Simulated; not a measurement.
# The ZnSe/CdS superlattice along [001]: levels across the interface, part 2 of 3

Wanted: how the levels line up in the ZnSe/CdS superlattice along [001]. Spin–orbit coupling is left out of the bands throughout.

DFT, LDA, plane-wave PAW, default files, scalar-relativistic.

So far: The starting structure; Layer-resolved bands, DOS and potential.

## (2) Layer-resolved bands, DOS and potential (continued)

Maxima picked by a test of local sharpness, so broad peaks and shoulders can be missing; peaks within 0.45 eV of a curve's cut are left out. Valence peaks, by row:

```
photon energy (eV)  binding energy (eV)  height (% of the maximum within 13 eV)  main shell  its share (%)
              21.2                7.997                                   89.57       Cd 4d          79.53
              21.2                7.747                                   86.76       Cd 4d          90.26
              21.2                6.597                                   76.24       Zn 3d          51.65
              21.2                4.797                                   57.91       Se 4p          72.47
              21.2                1.797                                     100       Se 4p          61.22
              21.2                1.347                                   96.26       Se 4p          61.92
                60                12.45                                   8.752        S 3s          44.51
                60                7.997                                   91.19       Cd 4d          99.18
                60                7.747                                     100       Cd 4d          99.41
                60                6.397                                   34.04       Zn 3d          95.25
               600                12.45                                   18.71        S 3s          48.91
               600                7.997                                    80.6       Cd 4d           97.9
               600                7.747                                    88.4       Cd 4d          98.12
               600                6.397                                     100       Zn 3d          97.94
               600                4.747                                   5.124       Zn 3d          29.23
               600                1.847                                    6.17       Se 4p          36.73
               600                1.347                                   5.908       Se 4p          37.92
              1487                12.45                                   28.97        S 3s          47.27
              1487                7.997                                    91.1       Cd 4d           98.7
              1487                7.747                                     100       Cd 4d          98.83
              1487                6.597                                   44.24       Zn 3d          91.06
              1487                6.397                                   46.47       Zn 3d           94.3
              1487                4.797                                   5.654       Se 4p          43.88
              1487                1.847                                   6.576       Se 4p           54.2
              1487                1.347                                    6.32       Se 4p          55.75
              5950                12.45                                     100       Se 4s          55.44
              5950                7.997                                    77.1       Cd 4d          97.86
              5950                7.747                                   84.89       Cd 4d           97.7
              5950                6.597                                   18.65       Zn 3d          66.34
              5950                6.397                                   17.79       Zn 3d          75.64
              5950                4.797                                   12.85       Se 4p          35.75
              5950                1.847                                   9.693       Se 4p          68.07
              5950                1.347                                   9.054       Se 4p          72.04
```

The planar mean, electrostatic potential oscillates, so the rows of the table below give means over windows of 1 Å about each position, cut where the curve ends. Its maxima inside the range that stand out by 2 % of the span (Å: eV): 1.3: -0.876, 4.0: -0.885, 6.8: -0.892, 9.6: -0.658, 11.7: -1.12, 13.3: -1.10, 14.7: -1.12, 16.3: -1.11, 17.7: -1.14, 19.3: -1.14, 20.5: -1.18, 22.2: -2.49. Its minima: 2.7: -2.73, 5.4: -2.73, 8.1: -2.73, 11.0: -2.49, 12.6: -2.33, 14.0: -2.48, 15.4: -2.33, 17.0: -2.48, 18.4: -2.33, 20.0: -2.48, 21.8: -2.76.

From the valence-band maximum. The planar mean, electrostatic potential by z; means over each step:

z (Å), planar mean, electrostatic potential (eV) and a bar from the least value:
```
        0      -2.28 ######
        1      -1.20 #######################
        2      -1.78 ##############
        3      -2.20 #######
        4      -1.04 #########################
        5      -2.20 #######
        6      -1.77 ##############
        7      -1.19 #######################
        8      -2.38 ####
        9      -1.29 #####################
       10      -0.73 ##############################
       11      -2.00 ##########
       12      -1.68 ###############
       13      -1.72 ##############
       14      -2.03 ##########
       15      -1.72 ##############
       16      -1.68 ###############
       17      -2.03 ##########
       18      -1.78 ##############
       19      -1.64 ################
       20      -2.03 ##########
       21      -1.98 ##########
       22      -2.64
```

The intensity has structure finer than the step of the table below, so its rows give means over 1 eV, whole bins alone (the curve runs from -15.2 to 1.43 eV). Peaks (eV: height): Zn L-alpha -6.5: 100.0; Se K-beta valence -1.9: 100.0; Se K-beta valence, E along x -1.9: 99.9; Se K-beta valence, E along y -1.8: 99.8; Se K-beta valence, E along z -1.8: 100.

Shapes are the site's partial DOS without matrix elements, which overweights lines from ligand s bands. Table of intensity by emission energy less the core level's binding energy, zero at the valence-band maximum; means over each step; 7 of 11 lines; values in % of the unpolarised maximum:

```csv
emission energy less the core level's binding energy (eV),Zn L-alpha,Se K-beta valence,"Se K-beta valence, E along x","Se K-beta valence, E along y","Se K-beta valence, E along z",Se L3-N1,S K-beta
-14,0.343,2.23,2.24,2.22,2.22,20.4,0.346
-13,0.796,2.83,2.84,2.82,2.83,76.2,0.524
-12,0.899,3.45,3.46,3.44,3.44,59.3,0.628
-11,0.827,4.34,4.37,4.34,4.32,13.3,0.792
-10,1.31,5.99,6.00,6.01,5.95,4.95,1.33
-9,2.62,9.16,9.12,9.25,9.11,2.76,4.47
-8,8.24,15.4,15.5,15.4,15.3,2.32,16.4
-7,55.4,25.6,26.7,25.1,25.0,2.46,8.38
-6,59.7,36.0,37.7,35.1,35.2,3.19,8.64
-5,9.87,49.9,51.4,49.0,49.3,3.59,31.4
-4,3.95,62.2,62.6,61.9,62.0,4.05,41.1
-3,2.52,81.6,82.1,81.1,81.6,3.08,63.6
-2,2.14,98.1,98.2,97.8,98.4,2.08,96.7
-1,1.65,86.5,84.8,87.2,87.5,1.15,67.7
0,0.779,52.4,50.3,53.7,53.2,0.551,17.6
```

Window up to 6.0 eV. Shell moments, by row:

```
element  shell  occupied states an atom  centre of occupied part (eV)  rms width of occupied part (eV)  centre up to the window's top (eV)  rms width up to the window's top (eV)
     Zn     4s                   0.7849                        -6.621                            3.732                             -0.7394                                  5.924
     Zn     3d                    9.978                        -6.348                           0.9885                              -6.337                                  1.048
     Se     4s                    1.886                        -11.93                             2.38                              -11.16                                  4.096
     Se     4p                    5.136                        -2.727                            1.846                              -1.993                                  2.773
     Cd     5s                   0.7809                        -6.299                            3.674                             -0.5073                                  5.584
     Cd    5p*                   0.2173                        -2.587                            1.829                               4.083                                  2.349
     Cd     4d                    9.972                        -7.669                            1.273                              -7.655                                  1.337
      S     3s                    1.864                        -11.62                            2.466                              -10.72                                  4.265
      S     3p                    5.164                        -2.887                            1.895                              -2.151                                   2.81
     Zn    4p*                   0.2039                        -2.501                            1.608                               4.128                                  2.261
```

Shapes are the site's partial DOS without matrix elements, which overweights lines from ligand s bands. Emission peaks, by row:

```
                        line  energy (eV)  height (%)
                  Zn L-alpha       -6.497         100
           Se K-beta valence       -1.847         100
Se K-beta valence, E along x       -1.897       99.92
Se K-beta valence, E along y       -1.797       99.81
Se K-beta valence, E along z       -1.797       100.3
                    Se L3-N1        -12.6         100
                    S K-beta       -7.997       20.05
                    S K-beta       -4.447       47.99
                    S K-beta       -1.947         100
         S K-beta, E along x       -7.997       20.91
         S K-beta, E along x       -4.397       48.52
         S K-beta, E along x       -1.897       100.4
         S K-beta, E along y       -7.997       18.74
         S K-beta, E along y       -6.647        10.3
         S K-beta, E along y       -4.497       46.15
         S K-beta, E along y       -1.997       99.37
         S K-beta, E along z       -7.997        20.5
         S K-beta, E along z       -4.497       49.68
         S K-beta, E along z       -1.947       100.5
                      S L2,3       -12.45         100
                      S L2,3       -7.247       5.237
```

Table of broadened DOS, unweighted empty DOS by E, zero at the valence-band maximum; read off at these points:

| E (eV) | broadened DOS, unweighted empty DOS (states/eV/cell) |
| --- | --- |
| -0.97 | 0 |
| -0.77 | 0 |
| -0.67 | 0 |
| -0.47 | 0 |
| -0.27 | 0 |
| -0.07 | 0 |
| 0.03 | 0 |
| 0.23 | 2.3e-4 |
| 0.43 | 0.00210 |
| 0.63 | 0.00910 |
| 0.73 | 0.0146 |
| 0.93 | 0.0286 |
| 1.13 | 0.0662 |
| 1.23 | 0.105 |
| 1.43 | 0.205 |
| 1.63 | 0.297 |
| 1.83 | 0.401 |
| 1.93 | 0.482 |
| 2.13 | 0.812 |
| 2.33 | 1.45 |
| 2.53 | 2.31 |
| 2.63 | 2.85 |
| 2.83 | 4.21 |
| 3.03 | 5.69 |
| 3.23 | 7.27 |
| 3.33 | 8.17 |
| 3.53 | 9.95 |
| 3.73 | 11.2 |
| 3.83 | 11.5 |
| 4.03 | 11.0 |
| 4.23 | 9.59 |
| 4.43 | 8.31 |
| 4.53 | 7.82 |
| 4.73 | 7.40 |
| 4.93 | 8.07 |
| 5.13 | 9.26 |
| 5.23 | 9.79 |
| 5.43 | 10.5 |

The spectra weight each projected shell by its atomic cross section (Dirac–Hartree–Slater) and angular factor, for linear light with the analyser at 10° from the polarisation. Broadening, on top of any smearing of the DOS itself: a Gaussian of 0.1 eV and a Lorentzian of 0.1 eV plus 0 times the binding energy (full widths), Fermi edge at 300 K. Curves are cut 10 eV under the photon energy, above any shell that the free atom's threshold puts out of reach, or at the lower edge of the window: 11.2 eV at 21.2 eV, 15.2 eV at 60 eV, 15.2 eV at 600 eV, 15.2 eV at 1486.7 eV and 15.2 eV at 5950 eV. A star in tables and legends marks shells that hold the states left over by the projection (1.1 % of the filled ones), a stand-in for orbitals that the files don't project on. Dipole terms alone, which is rough above 3 keV; no background, satellites or final-state effects.

How the area divides among the shells (%):

```csv
shell,21.2 eV,60 eV,600 eV,1486.7 eV,5950 eV
Zn 4s,0.1,0.2,0.4,0.9,3.3
Zn 3d,7.0,20.1,41.4,20.7,5.2
Se 4s,0.0,0.9,2.6,5.7,23.3
Se 4p,50.6,0.4,4.9,8.7,13.1
Cd 5s,0.0,0.1,0.4,0.8,3.8
Cd 4d,14.9,73.0,43.4,55.3,37.9
S 3s,0.0,1.9,3.1,5.2,11.9
S 3p,27.1,3.4,3.8,2.6,1.2
```

Cross sections used, in Mb an electron:

| shell | 21.2 eV | 60 eV | 600 eV | 1486.7 eV | 5950 eV |
| --- | --- | --- | --- | --- | --- |
| Zn 4s | 0.018 | 0.040 | 0.0020 | 4.0e-4 | 2.2e-5 |
| Zn 3d | 0.39 | 0.93 | 0.021 | 0.0011 | 5.4e-6 |
| Se 4s | - | 0.091 | 0.0052 | 0.0011 | 6.6e-5 |
| Se 4p | 2.0 | 0.044 | 0.0041 | 6.9e-4 | 1.9e-5 |
| Cd 5s | 0.0084 | 0.029 | 0.0017 | 3.6e-4 | 2.6e-5 |
| Cd 4d | 0.96 | 2.1 | 0.022 | 0.0026 | 3.2e-5 |
| S 3s | - | 0.19 | 0.0063 | 9.8e-4 | 3.4e-5 |
| S 3p | 1.1 | 0.18 | 0.0034 | 2.5e-4 | 2.5e-6 |

Regions along c: ZnSe middle from 2.8 to 6.9 Å, CdS middle from 14.0 to 18.2 Å.

The largest force component on a free atom is 0.008 eV/Å, so the atoms are at rest for these settings too.

## (3) An end member: ZnSe

System of this step: ZnSe. It takes space group I-4m2 (No. 119, tetragonal). The conventional cell has a = 4.008 Å, b = 4.008 Å, c = 5.443 Å, α = 90.00°, β = 90.00°, γ = 90.00°. Zn has 4 Se at 2.42 Å nearest. Se has 4 Zn at 2.42 Å nearest. Farther neighbours and most contacts between anions are not listed.

The pure end member fixes one end of the scale.

The input, input.yaml:

```yaml
crystal:
  lattice:
    - [4.0075983931, 0.0, 0.0]
    - [0.0, 4.0075983931, 0.0]
    - [0.0, 0.0, 5.4430640395]
  atoms:
    - { symbol: Zn, position: [0.0, 0.0, 0.0] }
    - { symbol: Se, position: [0.5, 0.0, 0.25] }
    - { symbol: Zn, position: [0.5, 0.5, 0.5] }
    - { symbol: Se, position: [0.0, 0.5, 0.75] }
kpoints:
  mp_grid: { grid: [8, 8, 6] }
scf:
  occupations: { method: fermi_dirac, width: 0.02 }
  n_extra_bands: 8
hamiltonian:
  xc: lda
  pseudopotentials: { kind: paw }
output:
  forces: true
  stress: true
  write_potential: true
  volumetric_format: []
  dos:
    projected: true
    de: 0.05
    e_range: [-30, 12]
    nscf_kmesh: { grid: [12, 12, 8] }
```

Run with:

```
$ dft run input.yaml --threads 3 --pin off --max-ram 8192MiB --backend cpu --events-out ev --progress --plain --runs-dir out
```

Numbers of over 12 decimals in the logs are rounded to 6 here.

Output:

```text
[...]
Crystal: 4 atoms, lattice volume = 87.420 Å³
Basis set: ecut = 420 eV, 1707 PW (Γ)
Bands: 36, of which v1, the nominal top of the filled ones, is band 28 counted from 1 (27 counted from 0)
Symmetry: 16 space group operations
[...]
k-points: 60 of 384 (time reversal used)
[...]
SCF iter   1: F=—  HF=-17261.692457 eV  |F-HF|=—  |Δ(HF+E_count)|=         —  Δρ=5.33e-3  dr2=1.38e-2  ethr=1.77e-3  ⟨swp⟩=6.3  Hψ=9574  notcnv=0
[...]
SCF iter   8: F=-17261.687607 eV  HF=-17261.687607 eV  |F-HF|=1.04e-9  |Δ(HF+E_count)|=   4.54e-8  Δρ=1.29e-6  dr2=1.60e-9  ethr=1.36e-10  ⟨swp⟩=8.5  Hψ=13669  notcnv=0
SCF 1 converged in 8 iterations: F = -17261.687607 eV  dr2 = 1.60e-9
[...]
NSCF: frozen V_eff on 140 k-points
SCF converged after 8 iterations
Free energy (F): -17261.687607 eV
[...]
Internal energy: -17261.687607 eV  (E = F + TS)
E sigma→0 (E₀):  -17261.687607 eV
Fermi energy:    7.659982 eV
[...]
--- Stress (GPa, compression-positive) ---
       -1.430827       0.000000      -0.000000
        0.000000      -1.430827       0.000000
       -0.000000       0.000000       0.022441
  P = ⅓ Tr σ = -0.9464 GPa (-9.464 kbar)
--- Band table (eV; the first three rows and the last of 60) ---
  k-point 0: bands = [... 24 lower, 4.5239, 6.9691, 6.9691, 7.1119, 8.2080, 9.6240, 10.0817, 12.7234, ... 4 higher]
  k-point 1: bands = [... 24 lower, 4.6538, 6.2570, 6.7387, 6.7387, 9.1366, 9.7269, 10.2779, 12.2743, ... 4 higher]
  k-point 2: bands = [... 24 lower, 5.0212, 5.1361, 6.1921, 6.1921, 10.0584, 10.3450, 10.7485, 11.4348, ... 4 higher]
  k-point 59: bands = [... 24 lower, 4.0775, 4.0775, 4.1070, 4.1070, 12.5690, 12.5690, 12.8626, 12.8626, ... 4 higher]
```

Run time: 26 s. Hardware: 3 threads of Intel Xeon at 2.80GHz (Skylake/Cascade Lake), shared host; peak memory 0.53 GiB.

This step gave:

| Property | Result |
| --- | --- |
| free energy | -17261.6876 eV |
| Fermi energy | 7.660 eV |
| symmetry operations | 16 |
| pressure | -0.9464 GPa |
| gap on the k-mesh | 1.096 eV |
| share of occupied states in no projected shell | 0.0111 of the occupied states in the window |

The DOS has structure finer than the step of the table below, so its rows give means over 1 eV, whole bins alone (the curve runs from -15.1 to 6.57 eV). Peaks (eV: height): total -12.6: 8.33, -6.8: 52.9, -6.5: 55.9; Zn 3d -6.8: 48.1, -6.5: 55.4; Se 4p -6.8: 4.40, -5.0: 3.22, -2.0: 3.32, 3.7: 0.740; Se 4s -12.6: 7.65; Zn 4s -12.8: 0.547, -6.8: 0.417, -5.0: 1.65, 3.7: 1.24.

* holds the states left over by the projection beside any projected weight of its own. Table of DOS by E, zero at the valence-band maximum; means over each step; values in states/eV/cell:

| E (eV) | total | Zn 3d | Se 4p | Se 4s | Zn 4s | Zn 4p* |
| --- | --- | --- | --- | --- | --- | --- |
| -14 | 0.0855 | 3.2e-4 | 3.7e-4 | 0.0598 | 0.0247 | 0 |
| -13 | 3.72 | 0.119 | 0.0204 | 3.22 | 0.351 | 0 |
| -12 | 0.197 | 0.00921 | 2.0e-4 | 0.184 | 0.00202 | 0 |
| -11 | 0 | 0 | 0 | 0 | 0 | 0 |
| -10 | 0 | 0 | 0 | 0 | 0 | 0 |
| -9 | 0 | 0 | 0 | 0 | 0 | 0 |
| -8 | 0 | 0 | 0 | 0 | 0 | 0 |
| -7 | 14.7 | 13.8 | 0.811 | 0.00531 | 0.106 | 0.0130 |
| -6 | 5.32 | 5.10 | 0.0870 | 0.0618 | 0.0551 | 0.00720 |
| -5 | 2.56 | 0.270 | 1.50 | 0.0817 | 0.685 | 0.0271 |
| -4 | 0.887 | 0.128 | 0.500 | 0.0748 | 0.165 | 0.0180 |
| -3 | 2.40 | 0.170 | 1.99 | 0.0486 | 0.102 | 0.0867 |
| -2 | 3.36 | 0.196 | 2.93 | 0.0279 | 0.0658 | 0.142 |
| -1 | 2.51 | 0.160 | 2.22 | 0.00979 | 0.0210 | 0.0994 |
| 0 | 0.250 | 0.0179 | 0.224 | 4.1e-4 | 7.5e-4 | 0.00670 |
| 1 | 0.00155 | 0 | 1.6e-4 | 4.2e-4 | 9.4e-4 | 1.6e-5 |
| 2 | 0.0851 | 4.7e-4 | 0.0188 | 0.0149 | 0.0454 | 0.00558 |
| 3 | 1.57 | 0.00553 | 0.286 | 0.0921 | 0.557 | 0.628 |
| 4 | 2.76 | 0.00908 | 0.543 | 0.0739 | 0.871 | 1.26 |
| 5 | 1.92 | 0.00420 | 0.252 | 0.0128 | 0.321 | 1.33 |
| 6 | 2.60 | 0.00403 | 0.178 | 0.00720 | 0.186 | 2.23 |

Maxima picked by a test of local sharpness, so broad peaks and shoulders can be missing; peaks within 0.45 eV of a curve's cut are left out. Valence peaks, by row:

```
photon energy (eV)  binding energy (eV)  height (% of the maximum within 13 eV)  main shell  its share (%)
              21.2                6.702                                   73.12       Zn 3d          57.24
              21.2                5.002                                    54.5       Se 4p          96.06
              21.2                1.952                                     100       Se 4p          99.07
              40.8                12.75                                   5.496       Se 4s          80.91
              40.8                6.652                                     100       Zn 3d          97.36
              40.8                5.052                                   9.409       Zn 3d          46.93
               600                12.75                                   5.665       Se 4s           83.4
               600                6.602                                     100       Zn 3d          98.71
              1487                12.75                                   21.62       Se 4s          93.15
              1487                6.652                                     100       Zn 3d          95.28
              1487                5.002                                   13.68       Se 4p          49.37
              1487                1.952                                   14.73       Se 4p          86.76
              8048                12.75                                     100       Se 4s          96.89
              8048                6.652                                   23.86       Zn 3d          62.04
              8048                4.952                                   21.93       Se 4p          41.31
              8048                2.002                                   19.64       Se 4p           87.1
```

From the valence-band maximum. Table of planar mean, electrostatic potential by z:

z (Å), planar mean, electrostatic potential (eV) and a bar from the least value:
```
     0.00      -2.89 
     0.14      -2.79 ##
     0.41      -2.24 ###########
     0.54      -2.13 ############
     0.68      -1.99 ###############
     0.95      -1.30 ##########################
     1.09      -1.15 ############################
     1.22      -1.07 #############################
     1.50      -1.07 #############################
     1.63      -1.15 ############################
     1.77      -1.30 ##########################
     2.04      -1.99 ###############
     2.18      -2.13 ############
     2.31      -2.24 ###########
     2.59      -2.79 ##
     2.72      -2.89 
     2.99      -2.51 ######
     3.13      -2.24 ###########
     3.27      -2.13 ############
     3.54      -1.64 ####################
     3.67      -1.30 ##########################
     3.81      -1.15 ############################
     4.08      -1.03 ##############################
     4.22      -1.07 #############################
     4.35      -1.15 ############################
     4.63      -1.64 ####################
     4.76      -1.99 ###############
     4.90      -2.13 ############
     5.17      -2.51 ######
     5.31      -2.79 ##
```

The spectra weight each projected shell by its atomic cross section (Dirac–Hartree–Slater) and angular factor, for linear light with the analyser at 10° from the polarisation. Broadening, on top of any smearing of the DOS itself: a Gaussian of 0.45 eV and a Lorentzian of 0.2 eV plus 0.03 times the binding energy (full widths), Fermi edge at 300 K. Curves are cut 10 eV under the photon energy, above any shell that the free atom's threshold puts out of reach, or at the lower edge of the window: 11.2 eV at 21.2 eV, 15.2 eV at 40.8 eV, 15.2 eV at 600 eV, 15.2 eV at 1486.7 eV and 15.2 eV at 8047.8 eV. Dipole terms alone, which is rough above 3 keV; no background, satellites or final-state effects.

Share of each shell in the spectrum's area (%), by photon energy:

| shell | 21.2 eV | 40.8 eV | 600 eV | 1486.7 eV | 8047.8 eV |
| --- | --- | --- | --- | --- | --- |
| Zn 4s | 0.1 | 1.2 | 0.8 | 2.5 | 8.3 |
| Zn 3d | 12.0 | 75.3 | 83.9 | 57.5 | 7.0 |
| Se 4s | 0.0 | 4.5 | 5.2 | 15.8 | 59.4 |
| Se 4p | 87.7 | 19.0 | 10.0 | 24.1 | 25.2 |

[end of part 2 of 3]

[Logs are printed without paths, hosts, clocks, repeated set-up lines and the standing remarks that a program may print on its own settings, such as how far it seeks lower states.]

[Hosts, paths, dates, database ids (printed as entryN), source tags and the programs' standing remarks are cut or masked in the printed files.]

[Maps of the electrostatic potential energy from the program leave out the sawtooth potential of an applied field or a dipole correction, so their vacuum need not be flat; work functions include it.]
